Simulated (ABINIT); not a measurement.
# K2PtC2 (P-3m1): a self-consistent loop beyond G0W0, cycle by cycle, part 2 of 3

Aim: iterate the self-energy on K2PtC2 (P-3m1) and follow the gap from cycle to cycle.

ABINIT 10.8.3; LDA and many-body steps on it, plane waves. Known limits of the many-body steps: not at the basis limit; mesh may overstate the screening; no spin polarisation; d states lean on the start; no spin-orbit coupling; coarse k mesh.

So far. Step 4 (G0W0): The gap on the mesh goes from 1.14 eV to 1.86 eV, a correction of +0.72 eV. Step 5 (evGW0, cycle 1): Against G0W0 in ABINIT (3×3×2 mesh, 100 bands, screening to 106.1 eV, Godby-Needs plasmon pole), the gap moves by +0.165 eV. This first cycle still uses the starting levels; it takes the full correction, at all points of the mesh, and its linearised value is 1.864 eV.

### Step 6. evGW0, cycle 2

Level of this step: evGW0 on LDA, plane waves, norm-conserving pseudopotentials (ABINIT).

The corrected levels of the last cycle go back in.

File run.abi:

```
acell 3*1.0 Angstrom
rprim 
  5.138339320813 -0.000000000003 0.000000000000
  -2.569169660404 4.449932385090 0.000000000000
  0.000000000000 0.000000000000 5.194543300000
ntypat 3
znucl 19 78 6
natom 5
typat 1 1 2 3 3
xred 
  0.333333333333 0.666666666667 0.778237730000
  0.666666666667 0.333333333333 0.221762270000
  0.000000000000 0.000000000000 0.500000000000
  0.000000000000 0.000000000000 0.877886530000
  0.000000000000 0.000000000000 0.122113470000
pp_dirpath "pseudos"
pseudos "K.upf, Pt.upf, C.upf"
ecut 37
ngkpt 3 3 2
nshiftk 1
shiftk 0 0 0
kptopt 1
chksymbreak 0
istwfk *1
occopt 1
irdwfk 1
optdriver 4
nband 100
gwcalctyp 10
ecutsigx 37
symsigma 1
nkptgw 6
kptgw 
  0.0000000000 0.0000000000 0.0000000000
  0.3333333333 0.0000000000 0.0000000000
  0.3333333333 0.3333333333 0.0000000000
  0.0000000000 0.0000000000 0.5000000000
  0.3333333333 0.0000000000 0.5000000000
  0.3333333333 0.3333333333 0.5000000000
bdgw 
  14 26
  14 26
  14 26
  14 26
  14 26
  14 26
ecuteps 3.9
irdscr 1
ppmodel 1
irdqps 1
indata_prefix "in"
outdata_prefix "out"
tmpdata_prefix "tmp"
```

Run with:

```console
> OMP_NUM_THREADS=1 mpirun -n 4 abinit run.abi > log
```

The program printed:

```text
.Version 10.8.3 of ABINIT. v10.8.2 released Aug 2026.

 Symmetries : space group P-3 m 1 (#164); Bravais hP (primitive hexag.)
[... echo of the input left out ...]
== DATASET  1 ==================================================================
-   mpi_nproc: 4, omp_nthreads: 1 (-1 if OMP is not activated)

--- !DatasetInfo
iteration_state: {dtset: 1, }
dimensions: {natom: 5, nkpt: 6, mband: 100, nsppol: 1, nspinor: 1, nspden: 1, mpw: 8625, }
cutoff_energies: {ecut:  37.0, pawecutdg:  -1.0, }
[...]
.  kptgw no:  4; Maximum DeltaE = (  -0.151  -0.001) for band index: 13
.  kptgw no:  5; Maximum DeltaE = (  -0.156  -0.000) for band index: 11
.  kptgw no:  6; Maximum DeltaE = (  -0.149  -0.000) for band index: 11

== END DATASET(S) ==============================================================
================================================================================

 -outvars: echo values of variables after computation  --------
           etotal      0.0000000000E+00
            nband         100
             nkpt           6
          spgroup         164
 [... the other variables as echoed above ...]

 Calculation completed.
```

Wall time 1.7 min (4 MPI ranks of Arm Neoverse V1, shared host); peak memory 1.5 GiB.

This step gave:

```
quasiparticle gap on the mesh                         : 1.939 eV
gap of the density functional on the mesh             : 1.142 eV
k of the valence top                                  : 0, 0, 0.5
k of the conduction bottom                            : 0.3333, 0, 0.5
least direct quasiparticle gap on the computed points : 1.975 eV
```

Against the cycle before, the gap moves by −0.090 eV.

### Step 7. evGW0, cycle 3

run.abi is that of step 6.

The program printed:

```text
.Version 10.8.3 of ABINIT. v10.8.2 released Aug 2026.

 Symmetries : space group P-3 m 1 (#164); Bravais hP (primitive hexag.)
[... echo of the input left out ...]
== DATASET  1 ==================================================================
-   mpi_nproc: 4, omp_nthreads: 1 (-1 if OMP is not activated)

--- !DatasetInfo
iteration_state: {dtset: 1, }
dimensions: {natom: 5, nkpt: 6, mband: 100, nsppol: 1, nspinor: 1, nspden: 1, mpw: 8625, }
cutoff_energies: {ecut:  37.0, pawecutdg:  -1.0, }
[...]
.  kptgw no:  4; Maximum DeltaE = (   0.020  -0.001) for band index: 13
.  kptgw no:  5; Maximum DeltaE = (   0.021  -0.000) for band index: 11
.  kptgw no:  6; Maximum DeltaE = (   0.009  -0.000) for band index: 10

== END DATASET(S) ==============================================================
================================================================================

 -outvars: echo values of variables after computation  --------
           etotal      0.0000000000E+00
            nband         100
             nkpt           6
          spgroup         164
 [... the other variables as echoed above ...]

 Calculation completed.
```

It took 1.7 min on 4 MPI ranks; peak memory 1.5 GiB; 6.7 min of CPU time.

This step gave:

```yaml
quasiparticle_gap_on_the_mesh: 1.947 eV
gap_of_the_density_functional_on_the_mesh: 1.142 eV
k_of_the_valence_top: 0, 0, 0.5
k_of_the_conduction_bottom: 0.3333, 0, 0.5
least_direct_quasiparticle_gap_on_the_computed_points: 1.983 eV
```

Against the cycle before, the gap moves by +0.008 eV.

### Step 8. Screening, 3×3×2 mesh, 100 bands, screening to 106.1 eV

This step: RPA screening on LDA, plane waves, norm-conserving pseudopotentials.

Changes to run.abi since step 7:

```diff
@@ -26,26 +26,13 @@
 irdwfk 1
-optdriver 4
+optdriver 3
 nband 100
+ecuteps 3.9
+inclvkb 2
+awtr 1
+symchi 1
 gwcalctyp 10
-ecutsigx 37
-symsigma 1
-nkptgw 6
-kptgw 
-  0.0000000000 0.0000000000 0.0000000000
-  0.3333333333 0.0000000000 0.0000000000
-  0.3333333333 0.3333333333 0.0000000000
-  0.0000000000 0.0000000000 0.5000000000
-  0.3333333333 0.0000000000 0.5000000000
-  0.3333333333 0.3333333333 0.5000000000
-bdgw 
-  14 26
-  14 26
-  14 26
-  14 26
-  14 26
-  14 26
-ecuteps 3.9
-irdscr 1
-ppmodel 1
-irdqps 1
+mbpt_sciss 0.895 eV
+nqptdm 1
+qptdm 
+  0 0 0
 indata_prefix "in"
```

The program printed:

```text
.Version 10.8.3 of ABINIT. v10.8.2 released Aug 2026.

 Symmetries : space group P-3 m 1 (#164); Bravais hP (primitive hexag.)
[... echo of the input left out ...]
== DATASET  1 ==================================================================
-   mpi_nproc: 4, omp_nthreads: 1 (-1 if OMP is not activated)

--- !DatasetInfo
iteration_state: {dtset: 1, }
dimensions: {natom: 5, nkpt: 6, mband: 100, nsppol: 1, nspinor: 1, nspden: 1, mpw: 8625, }
cutoff_energies: {ecut:  37.0, pawecutdg:  -1.0, }
electrons: {nelect:   4.40000000E+01, charge:   0.00000000E+00, occopt:   1.00000000E+00, tsmear:   1.00000000E-02, }

 SCREENING: Calculation of the susceptibility and dielectric matrices

 Based on a program developped by R.W. Godby, V. Olevano, G. Onida, and L. Reining.
 Incorporated in ABINIT by V. Olevano, G.-M. Rignanese, and M. Torrent.
.Using double precision arithmetic ; gwpc =  8

[... cell and pseudopotentials left out ...]
--------------------------------------------------------------------------------

 ==== K-mesh for the wavefunctions ====
 Number of points in the irreducible wedge :     6
[... list of points left out ...]
 Together with 12 symmetry operations and time-reversal symmetry
 yields    18 points in the full Brillouin Zone.

 ==== Q-mesh for the screening function ====
 Number of points in the irreducible wedge :     6
[... list of points left out ...]
 Together with 12 symmetry operations and time-reversal symmetry
 yields    18 points in the full Brillouin Zone.

 setmesh: FFT mesh size selected  =    32x   32x   36
          total number of points  =        36864

 vcoul_init : cutoff-mode = AUXILIARY_FUNCTION
 q-points for optical limit:   1
     1)      0.000010    0.000020    0.000030

 Dielectric matrix will be calculated only for some
 selected q points provided by the user through the input variables
 nqptdm and qptdm

- screening: taking advantage of time-reversal symmetry
- Maximum band index for partially occupied states nbvw = 22
- Remaining bands to be divided among processors   nbcw = 78
- Number of bands treated by each node ~19

 rdqps: reading QP wavefunctions of the previous step
        looking for file in_QPS
 file not found, 1st iteration initialized with KS eigenelements

 screening : performing a first self-consistency
 update of the energies in W by a scissor operator
 applying a scissor operator of [eV] :   0.895

 Number of electrons calculated from density =   44.0000; Expected =   44.0000
 average of density, n =  0.054895
 r_s =    1.6323
 omega_plasma =   22.6007 [eV]

 calculating chi0 at frequencies [eV] :
  1    0.000000E+00    0.000000E+00
  2    0.000000E+00    2.260070E+01

--------------------------------------------------------------------------------
  q-point number  1        q = ( 0.000000, 0.000000, 0.000000) [r.l.u.]
--------------------------------------------------------------------------------
[... chi0 elements left out ...]
 For q-point:  0.000010 0.000020 0.000030
  dielectric constant =  19.4128
  dielectric constant without local fields =  22.7925

  Average fulfillment of the sum rule on Im[epsilon] for q-point    1 :     53.45  [%]
[... wings left out ...]
== END DATASET(S) ==============================================================
================================================================================

 -outvars: echo values of variables after computation  --------
           etotal      0.0000000000E+00
            nband         100
             nkpt           6
          spgroup         164
 [... the other variables as echoed above ...]

 Calculation completed.
```

Run time: 22 s. Hardware: 4 MPI ranks; peak memory 1.2 GiB.

This step gave:

```
ε∞ with local fields, on this mesh, along the program's q direction : 19.41
the same without local fields                                       : 22.79
plasma frequency                                                    : 22.60 eV
plane waves in the screening matrix                                 : 315
```

This screening uses the functional's bands under a rigid shift, the mean opening of the cycle before.

### Step 9. Screening, 3×3×2 mesh, 100 bands, screening to 106.1 eV

This step: RPA screening on LDA from quasiparticle energies, plane waves, norm-conserving pseudopotentials.

Changes to run.abi since step 8:

```diff
@@ -32,7 +32,11 @@
 symchi 1
+irdqps 1
 gwcalctyp 10
-mbpt_sciss 0.895 eV
-nqptdm 1
+nqptdm 5
 qptdm 
-  0 0 0
+  0.3333333333 0.0000000000 0.0000000000
+  0.3333333333 0.3333333333 0.0000000000
+  0.0000000000 0.0000000000 0.5000000000
+  0.3333333333 0.0000000000 0.5000000000
+  0.3333333333 0.3333333333 0.5000000000
 indata_prefix "in"
```

File mrgscr.stdin:

```
2
merged
q0_SCR
out_SCR
1
```

Run with:

```console
> OMP_NUM_THREADS=1 mpirun -n 4 abinit run.abi > log; mrgscr < mrgscr.stdin
```

The program printed:

```text
.Version 10.8.3 of ABINIT. v10.8.2 released Aug 2026.

 Symmetries : space group P-3 m 1 (#164); Bravais hP (primitive hexag.)
[... echo of the input left out ...]
== DATASET  1 ==================================================================
-   mpi_nproc: 4, omp_nthreads: 1 (-1 if OMP is not activated)

--- !DatasetInfo
iteration_state: {dtset: 1, }
dimensions: {natom: 5, nkpt: 6, mband: 100, nsppol: 1, nspinor: 1, nspden: 1, mpw: 8625, }
cutoff_energies: {ecut:  37.0, pawecutdg:  -1.0, }
[...]
q-point number  1        q = ( 0.333333, 0.000000, 0.000000) [r.l.u.]
--------------------------------------------------------------------------------
[... chi0 elements left out ...]
  Average fulfillment of the sum rule on Im[epsilon] for q-point    2 :     61.91  [%]

--------------------------------------------------------------------------------
  q-point number  2        q = ( 0.333333, 0.333333, 0.000000) [r.l.u.]
--------------------------------------------------------------------------------
[... chi0 elements left out ...]
  Average fulfillment of the sum rule on Im[epsilon] for q-point    3 :     58.55  [%]

 [... 3 further q-points ...]
```

The job ended after 30 s (4 MPI ranks; peak memory 0.99 GiB).

This step gave:

```yaml
plasma_frequency: 22.60 eV
plane_waves_in_the_screening_matrix: 315
```

This screening reads the quasiparticle levels of the cycle before.

### Step 10. evGW, cycle 1

This step: evGW on LDA, plane waves, norm-conserving pseudopotentials.

Changes to run.abi since step 9:

```diff
@@ -26,12 +26,10 @@
 irdwfk 1
-optdriver 3
+optdriver 4
 nband 100
-ecuteps 3.9
-inclvkb 2
-awtr 1
-symchi 1
-irdqps 1
 gwcalctyp 10
-nqptdm 5
-qptdm 
+ecutsigx 37
+symsigma 1
+nkptgw 6
+kptgw 
+  0.0000000000 0.0000000000 0.0000000000
   0.3333333333 0.0000000000 0.0000000000
@@ -41,2 +39,13 @@
   0.3333333333 0.3333333333 0.5000000000
+bdgw 
+  14 26
+  14 26
+  14 26
+  14 26
+  14 26
+  14 26
+ecuteps 3.9
+irdscr 1
+ppmodel 1
+irdqps 1
 indata_prefix "in"
```

Run with:

```console
> OMP_NUM_THREADS=1 mpirun -n 4 abinit run.abi > log
```

The program printed:

```text
.Version 10.8.3 of ABINIT. v10.8.2 released Aug 2026.

 Symmetries : space group P-3 m 1 (#164); Bravais hP (primitive hexag.)
[... echo of the input left out ...]
== DATASET  1 ==================================================================
-   mpi_nproc: 4, omp_nthreads: 1 (-1 if OMP is not activated)

--- !DatasetInfo
iteration_state: {dtset: 1, }
dimensions: {natom: 5, nkpt: 6, mband: 100, nsppol: 1, nspinor: 1, nspden: 1, mpw: 8625, }
cutoff_energies: {ecut:  37.0, pawecutdg:  -1.0, }
[...]
.  kptgw no:  4; Maximum DeltaE = (  -0.112  -0.001) for band index:  1
.  kptgw no:  5; Maximum DeltaE = (  -0.123   0.003) for band index:  1
.  kptgw no:  6; Maximum DeltaE = (  -0.113   0.004) for band index:  1

== END DATASET(S) ==============================================================
================================================================================

 -outvars: echo values of variables after computation  --------
           etotal      0.0000000000E+00
            nband         100
             nkpt           6
          spgroup         164
 [... the other variables as echoed above ...]

 Calculation completed.
```

Elapsed: 1.7 min, on 4 MPI ranks; peak memory 1.5 GiB; 6.7 min of CPU time.

Numbers from this step:

```
quasiparticle gap on the mesh                         : 2.097 eV
gap of the density functional on the mesh             : 1.142 eV
k of the valence top                                  : 0, 0, 0.5
k of the conduction bottom                            : 0.3333, 0, 0.5
least direct quasiparticle gap on the computed points : 2.132 eV
```

Against G0W0 in ABINIT (3×3×2 mesh, 100 bands, screening to 106.1 eV, Godby-Needs plasmon pole), the gap moves by +0.233 eV.

### Step 11. Screening, 3×3×2 mesh, 100 bands, screening to 106.1 eV

This step: RPA screening on LDA, plane waves, norm-conserving pseudopotentials.

Changes to run.abi since step 10:

```diff
@@ -26,26 +26,13 @@
 irdwfk 1
-optdriver 4
+optdriver 3
 nband 100
+ecuteps 3.9
+inclvkb 2
+awtr 1
+symchi 1
 gwcalctyp 10
-ecutsigx 37
-symsigma 1
-nkptgw 6
-kptgw 
-  0.0000000000 0.0000000000 0.0000000000
-  0.3333333333 0.0000000000 0.0000000000
-  0.3333333333 0.3333333333 0.0000000000
-  0.0000000000 0.0000000000 0.5000000000
-  0.3333333333 0.0000000000 0.5000000000
-  0.3333333333 0.3333333333 0.5000000000
-bdgw 
-  14 26
-  14 26
-  14 26
-  14 26
-  14 26
-  14 26
-ecuteps 3.9
-irdscr 1
-ppmodel 1
-irdqps 1
+mbpt_sciss 1.063 eV
+nqptdm 1
+qptdm 
+  0 0 0
 indata_prefix "in"
```

The program printed:

```text
.Version 10.8.3 of ABINIT. v10.8.2 released Aug 2026.

 Symmetries : space group P-3 m 1 (#164); Bravais hP (primitive hexag.)
[... echo of the input left out ...]
== DATASET  1 ==================================================================
-   mpi_nproc: 4, omp_nthreads: 1 (-1 if OMP is not activated)

--- !DatasetInfo
iteration_state: {dtset: 1, }
dimensions: {natom: 5, nkpt: 6, mband: 100, nsppol: 1, nspinor: 1, nspden: 1, mpw: 8625, }
cutoff_energies: {ecut:  37.0, pawecutdg:  -1.0, }
[...]
[... chi0 elements left out ...]
 For q-point:  0.000010 0.000020 0.000030
  dielectric constant =  18.3626
  dielectric constant without local fields =  21.4236

  Average fulfillment of the sum rule on Im[epsilon] for q-point    1 :     53.82  [%]
[... wings left out ...]
== END DATASET(S) ==============================================================
================================================================================

 -outvars: echo values of variables after computation  --------
           etotal      0.0000000000E+00
            nband         100
             nkpt           6
          spgroup         164
 [... the other variables as echoed above ...]

 Calculation completed.
```

Wall time 22 s (4 MPI ranks); peak memory 1.2 GiB; 87 s of CPU time.

This step gave:

```
ε∞ with local fields, on this mesh, along the program's q direction : 18.36
the same without local fields                                       : 21.42
plasma frequency                                                    : 22.60 eV
plane waves in the screening matrix                                 : 315
```

This screening uses the functional's bands under a rigid shift, the mean opening of the cycle before.

### Step 12. Screening, 3×3×2 mesh, 100 bands, screening to 106.1 eV

This step: RPA screening on LDA from quasiparticle energies, plane waves, norm-conserving pseudopotentials.

Changes to run.abi since step 11:

```diff
@@ -32,7 +32,11 @@
 symchi 1
+irdqps 1
 gwcalctyp 10
-mbpt_sciss 1.063 eV
-nqptdm 1
+nqptdm 5
 qptdm 
-  0 0 0
+  0.3333333333 0.0000000000 0.0000000000
+  0.3333333333 0.3333333333 0.0000000000
+  0.0000000000 0.0000000000 0.5000000000
+  0.3333333333 0.0000000000 0.5000000000
+  0.3333333333 0.3333333333 0.5000000000
 indata_prefix "in"
```

mrgscr.stdin is that of step 9.

Run with:

```console
> OMP_NUM_THREADS=1 mpirun -n 4 abinit run.abi > log; mrgscr < mrgscr.stdin
```

The program printed:

```text
.Version 10.8.3 of ABINIT. v10.8.2 released Aug 2026.

 Symmetries : space group P-3 m 1 (#164); Bravais hP (primitive hexag.)
[... echo of the input left out ...]
== DATASET  1 ==================================================================
-   mpi_nproc: 4, omp_nthreads: 1 (-1 if OMP is not activated)

--- !DatasetInfo
iteration_state: {dtset: 1, }
dimensions: {natom: 5, nkpt: 6, mband: 100, nsppol: 1, nspinor: 1, nspden: 1, mpw: 8625, }
cutoff_energies: {ecut:  37.0, pawecutdg:  -1.0, }
[...]
q-point number  1        q = ( 0.333333, 0.000000, 0.000000) [r.l.u.]
--------------------------------------------------------------------------------
[... chi0 elements left out ...]
  Average fulfillment of the sum rule on Im[epsilon] for q-point    2 :     62.20  [%]

--------------------------------------------------------------------------------
  q-point number  2        q = ( 0.333333, 0.333333, 0.000000) [r.l.u.]
--------------------------------------------------------------------------------
[... chi0 elements left out ...]
  Average fulfillment of the sum rule on Im[epsilon] for q-point    3 :     58.78  [%]

 [... 3 further q-points ...]
```

Wall time 30 s (4 MPI ranks); peak memory 0.99 GiB.

This step gave:

* plasma frequency: 22.60 eV
* plane waves in the screening matrix: 315

This screening reads the quasiparticle levels of the cycle before.

### Step 13. evGW, cycle 2

This step: evGW on LDA, plane waves, norm-conserving pseudopotentials.

Changes to run.abi since step 12:

```diff
@@ -26,12 +26,10 @@
 irdwfk 1
-optdriver 3
+optdriver 4
 nband 100
-ecuteps 3.9
-inclvkb 2
-awtr 1
-symchi 1
-irdqps 1
 gwcalctyp 10
-nqptdm 5
-qptdm 
+ecutsigx 37
+symsigma 1
+nkptgw 6
+kptgw 
+  0.0000000000 0.0000000000 0.0000000000
   0.3333333333 0.0000000000 0.0000000000
@@ -41,2 +39,13 @@
   0.3333333333 0.3333333333 0.5000000000
+bdgw 
+  14 26
+  14 26
+  14 26
+  14 26
+  14 26
+  14 26
+ecuteps 3.9
+irdscr 1
+ppmodel 1
+irdqps 1
 indata_prefix "in"
```

Run with:

```console
> OMP_NUM_THREADS=1 mpirun -n 4 abinit run.abi > log
```

The program printed:

```text
.Version 10.8.3 of ABINIT. v10.8.2 released Aug 2026.

 Symmetries : space group P-3 m 1 (#164); Bravais hP (primitive hexag.)
[... echo of the input left out ...]
== DATASET  1 ==================================================================
-   mpi_nproc: 4, omp_nthreads: 1 (-1 if OMP is not activated)

--- !DatasetInfo
iteration_state: {dtset: 1, }
dimensions: {natom: 5, nkpt: 6, mband: 100, nsppol: 1, nspinor: 1, nspden: 1, mpw: 8625, }
cutoff_energies: {ecut:  37.0, pawecutdg:  -1.0, }
[...]
.  kptgw no:  4; Maximum DeltaE = (  -0.020  -0.005) for band index:  2
.  kptgw no:  5; Maximum DeltaE = (  -0.018  -0.001) for band index:  3
.  kptgw no:  6; Maximum DeltaE = (  -0.010  -0.000) for band index:  2

== END DATASET(S) ==============================================================
================================================================================

 -outvars: echo values of variables after computation  --------
           etotal      0.0000000000E+00
            nband         100
             nkpt           6
          spgroup         164
 [... the other variables as echoed above ...]

 Calculation completed.
```

Wall time 1.7 min (4 MPI ranks); peak memory 1.5 GiB; 6.7 min of CPU time.

Numbers from this step:

| Property | Result |
| --- | --- |
| quasiparticle gap on the mesh | 2.11 eV |
| gap of the density functional on the mesh | 1.142 eV |
| k of the valence top | 0, 0, 0.5 |
| k of the conduction bottom | 0.3333, 0, 0.5 |
| least direct quasiparticle gap on the computed points | 2.145 eV |

Against the cycle before, the gap moves by +0.013 eV.

(Continued in part 3 of 3.)

[Paths, hosts, dates, memory and timing lines, banners, echoed tables and standing remarks are left out of the program output.]

[Logs are printed without paths, hosts, clocks, repeated set-up lines and the standing remarks that a program may print on its own settings, such as how far it seeks lower states.]

[Runs of the session that timed out or met a known fault of the program may be left out.]

[Hosts, paths, dates, database ids (printed as entryN), source tags and the programs' standing remarks are cut or masked in the printed files.]

[G0W0 gaps are taken among the corrected bands and points alone; a level outside them can change the order at an edge.]

[Where the unnamed code stands beside ABINIT at settings called matched, ABINIT's density can come from a denser mesh and the files from another edition; pairs whose starting gaps differed by over 0.03 eV were left out, so agreement reads better than it is.]
